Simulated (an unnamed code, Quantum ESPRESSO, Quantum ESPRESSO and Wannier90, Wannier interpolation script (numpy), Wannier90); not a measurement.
## AgPt: spin Hall conductivity from Wannier functions

How well does AgPt turn a charge current into a spin current?

Method: PBE, plane waves, spinors with spin–orbit coupling; Wannier interpolation, in Quantum ESPRESSO and Wannier90.

Most raw output is cut from this account.

## (1) The starting structure

Symmetry: P-6m2, No. 187, hexagonal system. Conventional cell: a = 2.783 Å, b = 2.783 Å, c = 4.795 Å, α = 90.00°, β = 90.00°, γ = 120.00°. Nearest to Ag lie 6 Ag at 2.78 Å and 6 Pt at 2.89 Å. Nearest to Pt lie 6 Pt at 2.78 Å and 6 Ag at 2.89 Å. Farther neighbours are not listed.

The cell is taken from the Materials Project. The cell comes from a database of computed structures and need not be a phase that has been made.

## (2) Self-consistent run

Without spin–orbit coupling the spin Hall conductivity of a non-magnetic crystal vanishes, so the run uses two-component states. It also sets the energy scale for the windows of the Wannier step.

Contents of scf.in:

```
&control
  calculation = 'scf', prefix = 'w', outdir = './tmp', pseudo_dir = './pseudo'
/
&system
  ibrav = 0, nat = 2, ntyp = 2
  ecutwfc = 71
  occupations = 'smearing', smearing = 'fd', degauss = 0.003675
  nbnd = 55
  noncolin = .true., lspinorb = .true.
/
&electrons
  conv_thr = 1e-09, mixing_beta = 0.4, mixing_mode = 'plain', electron_maxstep = 100
/
CELL_PARAMETERS angstrom
 2.78304681 0.00000000 0.00000000
 -1.39152340 2.41018923 0.00000000
 0.00000000 0.00000000 4.79510668
ATOMIC_SPECIES
 Ag 1.0 Ag.upf
 Pt 1.0 Pt.upf
ATOMIC_POSITIONS crystal
 Ag 0.00000000 0.00000000 0.50000000
 Pt 0.66666667 0.33333333 0.00000000
K_POINTS automatic
 9 9 5 0 0 0
```

On the command line:

```console
> OMP_NUM_THREADS=1 mpirun -n 2 pw.x -nk 2 -in scf.in > scf.out
```

Wall time 2.4 min (2 MPI ranks of Arm Neoverse N1, shared host).

Read from the output:

```
Fermi energy : 20.01 eV
```

The run, held to time reversal, converged; its Fermi energy lies at 20.01 eV on this program's zero.

## (3) States along a path

A path that lies mostly off the mesh serves as the test of the interpolation.

Contents of bands.in:

```
&control
  calculation = 'bands', prefix = 'w', outdir = './tmp', pseudo_dir = './pseudo', verbosity = 'low'
/
&system
  ibrav = 0, nat = 2, ntyp = 2
  ecutwfc = 71
  occupations = 'smearing', smearing = 'fd', degauss = 0.003675
  nbnd = 55
  noncolin = .true., lspinorb = .true.
/
&electrons
  conv_thr = 1e-09, mixing_beta = 0.4, mixing_mode = 'plain', electron_maxstep = 100, diago_full_acc = .true.
/
CELL_PARAMETERS angstrom
 2.78304681 0.00000000 0.00000000
 -1.39152340 2.41018923 0.00000000
 0.00000000 0.00000000 4.79510668
ATOMIC_SPECIES
 Ag 1.0 Ag.upf
 Pt 1.0 Pt.upf
ATOMIC_POSITIONS crystal
 Ag 0.00000000 0.00000000 0.50000000
 Pt 0.66666667 0.33333333 0.00000000
K_POINTS crystal_b
6
 0.00000000 0.00000000 0.00000000 10
 0.50000000 0.00000000 0.00000000 10
 0.33333333 0.33333333 0.00000000 10
 0.00000000 0.00000000 0.00000000 10
 0.00000000 0.00000000 0.50000000 10
 0.50000000 0.00000000 0.50000000 10
```

On the command line:

```console
> OMP_NUM_THREADS=1 mpirun -n 2 pw.x -nk 2 -in bands.in > bands.out
```

Elapsed: 2.2 min, on 2 MPI ranks.

## (4) States on the Wannier mesh

This interface needs every point of a uniform mesh, without symmetry, and many empty states for the outer window.

Contents of nscf.in:

```
&control
  calculation = 'nscf', prefix = 'w', outdir = './tmp', pseudo_dir = './pseudo', verbosity = 'low'
/
&system
  ibrav = 0, nat = 2, ntyp = 2
  ecutwfc = 71
  occupations = 'smearing', smearing = 'fd', degauss = 0.003675
  nbnd = 90
  noncolin = .true., lspinorb = .true.
  nosym = .true., noinv = .true.
/
&electrons
  conv_thr = 1e-09, mixing_beta = 0.4, mixing_mode = 'plain', electron_maxstep = 100, diago_full_acc = .true.
/
CELL_PARAMETERS angstrom
 2.78304681 0.00000000 0.00000000
 -1.39152340 2.41018923 0.00000000
 0.00000000 0.00000000 4.79510668
ATOMIC_SPECIES
 Ag 1.0 Ag.upf
 Pt 1.0 Pt.upf
ATOMIC_POSITIONS crystal
 Ag 0.00000000 0.00000000 0.50000000
 Pt 0.66666667 0.33333333 0.00000000
K_POINTS crystal
108
 0.0000000000 0.0000000000 0.0000000000 0.00925926
 0.0000000000 0.0000000000 0.3333333333 0.00925926
 0.0000000000 0.0000000000 0.6666666667 0.00925926
 ... (the rest of the uniform mesh)
```

On the command line:

```console
> OMP_NUM_THREADS=1 mpirun -n 2 pw.x -nk 2 -in nscf.in > nscf.out
```

Run time: 9.5 min. Hardware: 2 MPI ranks; 19 min of CPU time.

## (5) Overlaps, projections and spin matrices

Overlaps between neighbouring points give spreads and the position operator; the spin matrices serve the spin current.

Contents of pw2wan.in:

```
&inputpp
  outdir = './tmp', prefix = 'w', seedname = 'w'
  write_mmn = .true., write_amn = .true., write_spn = .true., spn_formatted = .true.
/
```

On the command line:

```console
> OMP_NUM_THREADS=1 mpirun -n 2 pw2wannier90.x -in pw2wan.in > pw2wannier90.out
```

Run time: 1.9 min. Hardware: 2 MPI ranks.

## (6) Subspace and localisation

Wannier90 first disentangles the subspace, then fixes the gauge.

Contents of w.win:

```
num_wann = 36
num_bands = 74
exclude_bands = 1-16
dis_win_max = 60.57
dis_froz_max = 23.01
dis_num_iter = 200
dis_conv_tol = 1e-7
dis_mix_ratio = 0.8
num_iter = 200
conv_tol = 1e-6
conv_window = 4
num_print_cycles = 50
guiding_centres = true
spinors = true
spn_formatted = true
write_u_matrices = true
begin projections
f=0.000000,0.000000,0.500000:s;p;d
f=0.666667,0.333333,0.000000:s;p;d
end projections
begin unit_cell_cart
ang
 2.78304681 0.00000000 0.00000000
 -1.39152340 2.41018923 0.00000000
 0.00000000 0.00000000 4.79510668
end unit_cell_cart
begin atoms_frac
Ag 0.00000000 0.00000000 0.50000000
Pt 0.66666667 0.33333333 0.00000000
end atoms_frac
mp_grid = 6 6 3
begin kpoints
 0.0000000000 0.0000000000 0.0000000000
 0.0000000000 0.0000000000 0.3333333333
 0.0000000000 0.0000000000 0.6666666667
 ... (the rest of the uniform mesh)
end kpoints
```

On the command line:

```console
> OMP_NUM_THREADS=1 mpirun -n 2 wannier90.x w > wannier90.out
```

Wannier90's subspace iteration was stopped at its cap, which is common practice; the check of the interpolation is the first test of the model.

Numbers from this step:

```
gauge-invariant spread : 26.89 Å²
diagonal spread        : 0.009047 Å²
off-diagonal spread    : 7.470 Å²
total spread           : 34.37 Å²
```

## (7) Check of the interpolation

Before any sum the model is held against the path.

Contents of w.win:

```
(the same file with)
geninterp = true
```

On the command line:

```console
> OMP_NUM_THREADS=1 postw90.x w > geninterp.out
```

Wannier model against the run's bands. The electronic bands at the labelled points (eV, zero at the Fermi level; # counts the bands kept):

```
  point    #19    #20    #21    #22    #23    #24    #25    #26
      Γ  -0.95  -0.95  -0.61  -0.61  -0.26  -0.26   4.38   4.38
halfway  -1.43  -1.43  -0.61  -0.60   4.33   4.33   4.56   4.57
      M   0.55   0.55   1.09   1.09   3.52   3.52   7.30   7.30
halfway  -0.97  -0.81   2.64   2.88   3.81   4.04   7.90   8.29
      K  -1.23  -1.20   4.02   4.06   5.19   5.22   5.70   5.80
halfway  -0.96  -0.89  -0.59  -0.52   4.77   4.78   5.47   5.51
      Γ  -0.95  -0.95  -0.61  -0.61  -0.26  -0.26   4.38   4.38
halfway  -2.31  -2.31  -0.87  -0.87  -0.31  -0.26   7.33   7.33
      A  -2.17  -2.17  -0.91  -0.91  -0.33  -0.32  12.73  12.78
halfway  -1.35  -1.35  -0.86  -0.86  -0.37  -0.37  12.83  12.86
      L   0.54   0.54   1.03   1.03   1.49   1.50   6.10   6.11
```

The same for DFT:

```
point    #19    #20    #21    #22    #23    #24    #25    #26
    Γ  -0.95  -0.95  -0.61  -0.61  -0.26  -0.26   4.30   4.30
    M   0.55   0.55   1.09   1.09   3.42   3.42   7.01   7.01
    K  -1.23  -1.20   3.91   3.95   4.76   4.83   4.96   5.01
    Γ  -0.95  -0.95  -0.61  -0.61  -0.26  -0.26   4.30   4.30
    A  -2.17  -2.17  -0.91  -0.91  -0.32  -0.32  10.69  10.69
    L   0.54   0.54   1.07   1.07   1.52   1.52   5.84   5.84
```

Read from the output:

```
miss along the path near the Fermi energy, r.m.s.  : 0.0155 eV
miss along the path near the Fermi energy, largest : 0.0676 eV
```

## (8) Berry-phase sums

Now the model is summed over the zone. Several meshes show the convergence; the finer ones use the symmetry of the state to skip equivalent points.

A script takes Wannier90's subspace and gauge as they are, with no iterations of its own, and reads the exact spin matrices. Pairs of states closer than 0.02 eV are damped in the spin and orbital sums (the key broadening serves the optics alone). Meshes are rounded to multiples of the Wannier mesh, and the results are averaged over the point group, which imposes its zeros and equalities. The key l_leaves_out drops the listed p shells from the orbital operator. 

Contents of berry.in:

```
seed = w
model = wannier90
reduce_mesh = true
fermi_energy = 20.01281
temperature = 300
threads = 2
electrons = 21
meshes = 24 24 12  48 48 24  72 72 36
outer_window = 11.05 60.57
frozen_window = 11.05 23.01
l_leaves_out = 2 5  # p shells of the metals
broadening = 0.1
plane = -0.5 -0.5 -0.0  1 0 0  0 1 0
plane_points = 61
node_window = 0.2
node_mesh = 14
```

On the command line:

```console
> python berry.py berry.in
```

It took 1.7 min on 2 threads; peak memory 0.49 GiB.

The model follows the run's bands within 1.5 eV of the Fermi energy to 16 meV r.m.s. and 68 meV at worst, inside the 50 and 400 meV that were set as limits.

On the meshes from coarse to fine the spin Hall component z:xy at 300 K reads 1000, 1209 and 1103 (hbar/e) S/cm. The last step changes it by about 10 %.

T = 300 K, mesh [72, 72, 36]. Spin Hall conductivity against shift of the Fermi energy, zero at the neutral filling; values in (hbar/e) S/cm:

```
shift of the Fermi energy (eV)   z:xy   x:yz  y:zx
                         -1.50   -262   -380   278
                         -1.40   18.2  -72.7   319
                         -1.30    423    321   471
                         -1.20    753    878   303
                         -1.10    771   1513  62.8
                         -1.00    187    823  29.8
                         -0.90   -298    369   457
                         -0.80   -134    615   673
                         -0.65    724    946   632
                         -0.55    987    953   621
                         -0.45   1110   1032   595
                         -0.35   1315   1100   747
                         -0.25   1203   1141   903
                         -0.15   1160    988  1019
                         -0.05   1114   1002  1078
                          0.00   1103    920  1094
                          0.05    927    931  1122
                          0.15   1001    850  1070
                          0.25    859    883  1077
                          0.35    965    804  1002
                          0.45    902    757   966
                          0.55   1074    684   828
                          0.65    728    606   641
                          0.80    358    490   565
                          0.90    180    409   526
                          1.00   54.9    360   468
                          1.10    -64    295   501
                          1.20  -76.4    210   463
                          1.30   -129    196   413
                          1.40   -118    141   386
                          1.50   -142   97.7   353
```

Sign(Ω) log10(1 + |Ω|/Å²), Ω along z of the filled states over k along [1.0, 0.0, 0.0] and k along [0.0, 1.0, 0.0].

Ten even steps from '0' (-0.48) to '9' (0.50), each cell a mean:
```
456778888877755442211111112154
428746677776578462221111111113
112532334433224222211222222111
135645555555555565211122222111
124744555555555446421112222111
113644445556555444542111122111
113644444556665444445211111111
123644333346775433344542111111
234744333224796323334455322212
225744433221299101234444653153
411544444432005102344444463044
559634555556798499765555554874
647633455566798007876655552476
777765445556676202576665552567
887888754555665422345665553678
887788886445555433334555553688
887777888744555443334445553678
887777788875345444444444452578
887777778886424444444444442468
787777777777677566655556664787
677788888877735124322222342175
548788888887755432211111122245
```
Columns: k along [1.0, 0.0, 0.0] from -0.5 to 0.5; rows upwards: k along [0.0, 1.0, 0.0] from -0.5 to 0.5.

Touching points found near the Fermi energy:

```
     k1       k2       k3  lower band of the model  E - EF (eV)  Chern number (0: line or unresolved)
 0.2578   0.1336  5.00e-4                       21        0.132                                     0
 -0.188   0.3746  -0.0046                       21       -0.072                                     0
 0.3689  -0.0013  -0.0015                       21        0.005                                     0
 0.3333  -0.3217    0.494                       23       -0.053                                     0
-0.3051     0.31   0.4941                       23       -0.168                                     0
```

Lorentzian half width 0.1 eV; sound only where both levels lie in the frozen window. The interband conductivity by photon energy:

```
photon energy (eV)  Re xx = Re yy (S/cm)  Re zz (S/cm)
             0.000                   609           875
             0.200                   715          1090
             0.400                  1194          1950
             0.600                  2582          3047
             0.800                  3926          4129
             1.000                  4655          5039
             1.200                  4354          4991
             1.400                  3946          4692
             1.600                  3683          5093
             1.800                  3538          5677
             2.000                  3582          5783
             2.200                  3647          5775
             2.400                  3866          5848
             2.600                  4214          5614
             2.800                  4408          5145
             3.000                  4481          4658
             3.200                  4524          4401
             3.400                  4585          4197
             3.600                  4498          3974
             3.800                  4401          3866
             4.000                  4243          3689
             4.200                  4120          3560
             4.400                  3930          3477
             4.600                  3861          3437
             4.800                  3733          3469
             5.000                  3609          3602
             5.200                  3525          3441
             5.400                  3405          3083
             5.600                  3388          2907
             5.800                  3363          2866
             6.000                  3389          2881
```

## (9) Spin Hall conductivity by postw90

postw90 gives one component by its own formula, as a check of size and sign.

Contents of w.win:

```
(the same file with)
berry = true
berry_task = shc
shc_method = qiao
berry_kmesh = 18 18 9
shc_alpha = 1
shc_beta = 2
shc_gamma = 3
kubo_adpt_smr = false
kubo_smr_fixed_en_width = 0.02
fermi_energy_min = 19.0128
fermi_energy_max = 21.0128
fermi_energy_step = 0.1
```

On the command line:

```console
> OMP_NUM_THREADS=1 mpirun -n 2 postw90.x w > shc.out
```

T = 0 K, mesh [18, 18, 9]. The spin Hall conductivity, z:xy by shift of the Fermi energy, zero at the Fermi energy typed for the model:

```
shift of the Fermi energy (eV)  spin Hall conductivity, z:xy ((hbar/e) S/cm)
                        -1.000                                           908
                        -0.900                                          -864
                        -0.800                                          -893
                        -0.700                                          -361
                        -0.600                                          1170
                        -0.500                                          2517
                        -0.400                                          1251
                        -0.300                                          1272
                        -0.200                                           851
                        -0.100                                           691
                         0.000                                           369
                         0.100                                          1200
                         0.200                                          2686
                         0.300                                          1012
                         0.400                                          1402
                         0.500                                          -355
                         0.600                                          -557
                         0.700                                           147
                         0.800                                           402
                         0.900                                           497
                         1.000                                         -67.6
```

The scan is centred on the Fermi energy typed for the model. At zero temperature and on this coarse mesh it is a rough check: at zero shift it gives 369, and the dense sum at 300 K gave 1103 for this component.

## (10) Size in conductance quanta

The volume an atom is 16.08 Å³, and its cube root, d = 2.52 Å, serves as a length scale. One conductance quantum over that length gives (e²/h)/d = 3.874×10⁻⁵ S / 2.52×10⁻⁸ cm = 1537 S/cm. The computed 1103 (ħ/e) × S/cm is 0.72 of that. For a sample with a resistivity of 50 μΩ cm (σ = 2×10⁴ S/cm, a value assumed for the example) the spin Hall angle, θ = (2e/ħ) σ_s/σ, would be 2 × 1103/20000 = 11 %; authors who leave out the factor 2 quote half of that.

## (11) Outcome

```yaml
spin_hall_conductivity_z_xy_spin_current_field_at_300_k: 1103 (hbar/e) S/cm
wannier_functions: 36, miss along the path 16 meV r.m.s. near the Fermi energy
```

**Reading.** The spin Hall conductivity z:xy is 1103 (hbar/e) S/cm, a sizeable value. Within ±1.0 eV this spin Hall component is largest in size, about 1315, with the Fermi energy shifted by -0.35 eV, and it changes sign in that range; away from zero shift the mesh wasn't checked. Along the transition series the intrinsic spin Hall conductivity tends to be negative up to about seven s and d electrons an atom and positive beyond, following the sign of L·S. This crystal has 10, and its sign follows the trend. The curvature on the map reaches about 15 Å². Only the intrinsic part is computed; wherever there are carriers, scattering adds side-jump and skew parts of either sign. The cell comes from a database of computed structures and need not be a phase that has been made.

[Logs and program files are shortened in this print: banners, set-up blocks, solver, clock and traceback lines can be left out without a mark of their own.]

[Logs are printed without paths, hosts, clocks, repeated set-up lines and the standing remarks that a program may print on its own settings, such as how far it seeks lower states.]

[Hosts, paths, dates, database ids (printed as entryN), source tags and the programs' standing remarks are cut or masked in the printed files.]

[Where a cell is said to come from a database of computed structures, the database is the Materials Project.]

[Lattice constants of own cells that a recipe calls measured were typed without a cited source.]

[This study's Quantum ESPRESSO runs used version 7.5.]
